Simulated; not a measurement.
**Collinear magnetic orders of CrB2**

A self-consistent run ends on one state, which hangs on the start. Several orders of CrB2 are therefore started and their energies compared.

Main program and level: unnamed code; PBE; plane-wave spin-polarised DFT, collinear, default PAW files, self-consistent single point.

Report form: the programs' logs are mostly left out.

**1. The starting structure**

It takes space group P6/mmm (No. 191, hexagonal). The conventional cell has a = 2.970 Å, b = 2.970 Å, c = 3.070 Å, α = 90.00°, β = 90.00°, γ = 120.00°. Nearest to Cr lie 12 B at 2.30 Å. B has 3 B at 1.71 Å and 6 Cr at 2.30 Å nearest. Farther neighbours are not listed.

**2. Run 1 (ferro +)**

The first start has every moment pointing the same way.

Contents of input.yaml:

```yaml
crystal:
  lattice:
    - [2.97, 0.0, 0.0]
    - [-1.485, 2.5720954492, 0.0]
    - [0.0, 0.0, 3.07]
  atoms:
    - { symbol: Cr, position: [0.0, 0.0, 0.0], spin: 2.5 }
    - { symbol: B, position: [0.3333333333, 0.6666666667, 0.5] }
    - { symbol: B, position: [0.6666666667, 0.3333333333, 0.5] }
magnetization:
  spin_polarized: true
kpoints:
  mp_grid: { grid: [14, 14, 12] }
hamiltonian:
  xc: pbe
scf:
  occupations: { method: fermi_dirac, width: 0.05 }
  lower_state_search: "off"
checkpoint:
  write: ground.run
  compress: false
  write_wavefunctions: false
  write_every: 100000
```

Command:

```bash
> dft run input.yaml --threads 2 --pin off --max-ram 5120MiB --backend cpu --events-out ev --progress --plain --runs-dir out
```

The job ended after 5.1 s (2 threads of Arm Neoverse V2, shared host; peak memory 0.35 GiB; 9.9 s of CPU time).

Site moment by atom:

```tsv
atom	site moment (μB)
Cr1	1.15
B2	-0.01
B3	-0.01
```

The run ends ferromagnetic, with moments up to 1.15 μB.

**3. Order 2, typed as antiferro q=(0,1/2,0) +−**

Wavevectors q are in fractions of the reciprocal vectors of the first cell as typed.

Now an order with opposed moments, at the same cutoff and smearing.

The cell is doubled to 6 atoms to hold this order.

input.yaml, the sections that differ from step 2:

```yaml
crystal:
  lattice:
    - [2.97, 0.0, 0.0]
    - [-2.97, 5.1441908984, 0.0]
    - [0.0, 0.0, 3.07]
  atoms:
    - { symbol: Cr, position: [0.0, 0.0, 0.0], spin: 2.5 }
    - { symbol: Cr, position: [0.0, 0.5, 0.0], spin: -2.5 }
    - { symbol: B, position: [0.3333333333, 0.3333333334, 0.5] }
    - { symbol: B, position: [0.3333333333, 0.8333333333, 0.5] }
    - { symbol: B, position: [0.6666666667, 0.1666666666, 0.5] }
    - { symbol: B, position: [0.6666666667, 0.6666666666, 0.5] }
kpoints:
  mp_grid: { grid: [14, 7, 12] }
output:
  write_density: true
  write_potential: true
  elf: true
  volumetric_format: npy
# magnetization, hamiltonian, scf, checkpoint: as in step 2
```

The job ended after 30 s (2 threads; peak memory 0.65 GiB; 59 s of CPU time).

Site moment by atom:

```tsv
atom	site moment (μB)
Cr1	1.25
Cr2	-1.25
B3	0.01
B4	-0.01
B5	-0.01
B6	0.01
```

The run ends antiferromagnetic, with moments up to 1.25 μB, 14.6 meV an atom below the first run in free energy.

**4. Order 3, typed as antiferro q=(0,1/2,1/2) +−**

A self-consistent run from these starting moments shows which magnetic state they lead to.

This order needs a doubled cell of 6 atoms.

This run holds the same structure in another cell (c 3.070 → 4.272 Å, α 90.0 → 45.9°, β 90.0 → 110.3°).

input.yaml, the sections that differ from step 3:

```yaml
crystal:
  lattice:
    - [2.97, 0.0, 0.0]
    - [-2.97, 5.1441908984, 0.0]
    - [-1.485, 2.5720954492, 3.07]
  atoms:
    - { symbol: Cr, position: [0.0, 0.0, 0.0], spin: 2.5 }
    - { symbol: Cr, position: [0.0, 0.5, 0.0], spin: -2.5 }
    - { symbol: B, position: [0.3333333333, 0.0833333333, 0.5] }
    - { symbol: B, position: [0.3333333333, 0.5833333333, 0.5] }
    - { symbol: B, position: [0.6666666667, 0.9166666666, 0.5] }
    - { symbol: B, position: [0.6666666667, 0.4166666666, 0.5] }
kpoints:
  mp_grid: { grid: [14, 14, 14] }
# magnetization, hamiltonian, scf, checkpoint: as in step 3
# output: removed
```

Wall time 23 s (2 threads); peak memory 0.86 GiB; 44 s of CPU time.

Site moment by atom:

```tsv
atom	site moment (μB)
Cr1	1.36
Cr2	-1.36
B3	0.00
B4	0.00
B5	0.00
B6	0.00
```

The run ends antiferromagnetic, with moments up to 1.36 μB, 2.67 meV an atom above the first run in free energy.

**5. Start 4: antiferro q=(0,0,1/2) +−**

The density is converged from the given moments; the state reached depends on that start.

This order needs a doubled cell of 6 atoms.

This run holds the same structure in another cell (b 5.940 → 2.970 Å, c 4.272 → 6.140 Å, α 45.9 → 90.0°, β 110.3 → 90.0°).

input.yaml, the sections that differ from step 4:

```yaml
crystal:
  lattice:
    - [2.97, 0.0, 0.0]
    - [-1.485, 2.5720954492, 0.0]
    - [0.0, 0.0, 6.14]
  atoms:
    - { symbol: Cr, position: [0.0, 0.0, 0.0], spin: 2.5 }
    - { symbol: Cr, position: [0.0, 0.0, 0.5], spin: -2.5 }
    - { symbol: B, position: [0.3333333333, 0.6666666667, 0.25] }
    - { symbol: B, position: [0.3333333333, 0.6666666667, 0.75] }
    - { symbol: B, position: [0.6666666667, 0.3333333333, 0.25] }
    - { symbol: B, position: [0.6666666667, 0.3333333333, 0.75] }
kpoints:
  mp_grid: { grid: [14, 14, 6] }
# magnetization, hamiltonian, scf, checkpoint: as in step 4
```

The job ended after 14 s (2 threads; peak memory 0.45 GiB; 28 s of CPU time).

The run ends antiferromagnetic, with moments up to 1.36 μB, 9.38 meV an atom above the first run in free energy.

**6. Ranking**

Lowest of the starts tried; no proof of the ground state. Ranking, by row:

```tsv
typed order	final state	order kept	energy over the lowest (meV an atom)	energy (meV a magnetic atom)	largest moment (μB)	net moment (μB a cell)	atoms
antiferro q=(0,1/2,0) +-	antiferromagnetic	yes	0	0	1.247	0	6
ferro +	ferromagnetic	yes	14.58	43.75	1.15	1.217	3
antiferro q=(0,1/2,1/2) +-	antiferromagnetic	yes	17.26	51.77	1.362	0	6
antiferro q=(0,0,1/2) +-	antiferromagnetic	yes	23.97	71.9	1.364	0	6
```

**7. Against a Heisenberg model**

Couplings from a run on the lowest state (constrained moments), the nearest shells, then any above a tenth of the largest J:

```tsv
pair	distance (Å)	mean J (meV)	range within the shell (meV)
Cr–Cr	2.97	0.815	6.9
Cr–Cr	3.07	7.23	0
Cr–Cr	4.27	-2.76	2.5
Cr–Cr	5.14	-1.65	1.7
Cr–Cr	5.94	-0.610	2.0
Cr–Cr	5.99	0.961	0.17
Cr–Cr	6.14	0.280	0
Cr–Cr	6.69	0.0515	0.18
```

With E = −Σ J e·e over ordered pairs, summed pair by pair out to 10.29 Å, the orders cost (meV a magnetic atom):

```tsv
typed order	self-consistent	from the couplings
antiferro q=(0,1/2,0) +-	0.0	0.0
ferro +	43.7	44.1
antiferro q=(0,1/2,1/2) +-	51.8	19.2
antiferro q=(0,0,1/2) +-	71.9	39.2
```

**8. What came out**

- lowest state found: antiferromagnetic (typed antiferro q=(0,1/2,0) +−)
- largest site moment in that state: 1.25 μB
- net moment a cell in that state: 0 μB
- next state: ferromagnetic, 43.7 meV a magnetic atom higher

**Reading.** Of the runs that finished, the antiferromagnetic state from the start «antiferro q=(0,1/2,0) +−» lies lowest, with moments up to 1.25 μB, 44 meV a magnetic atom below the next, a ferromagnetic state. A coupling run on the lowest state with moments reads a negative rotation (-16 meV a cell at q = (0.29, -0.29, 0.00) of its cell, a point of a coarse mesh), so another order, collinear or not, may lie lower; for orders in the ranking the self-consistent energies outweigh this reading. The couplings rank the orders otherwise than the self-consistent runs; why was not tested.

Caveats: The k meshes of the cells are not all equivalent, which blurs small differences. Only free energies at a smearing of 0.05 eV are compared; with states at the Fermi level the differences shift at zero width. Only 4 distinct collinear end states were compared; further patterns, canted and longer-period orders are not in the ranking. The cell is a database entry; whether it is the phase that this substance takes at low temperature was not checked, so the results belong to this structure alone. The program's own search for lower states was off in the run that this rests on.

[Logs and program files are shortened in this print: banners, set-up blocks, solver, clock and traceback lines can be left out without a mark of their own.]

[Logs are printed without paths, hosts, clocks, repeated set-up lines and the standing remarks that a program may print on its own settings, such as how far it seeks lower states.]

[Hosts, paths, dates, database ids (printed as entryN), source tags and the programs' standing remarks are cut or masked in the printed files.]

[Where a cell is said to come from a database of computed structures, the database is the Materials Project.]
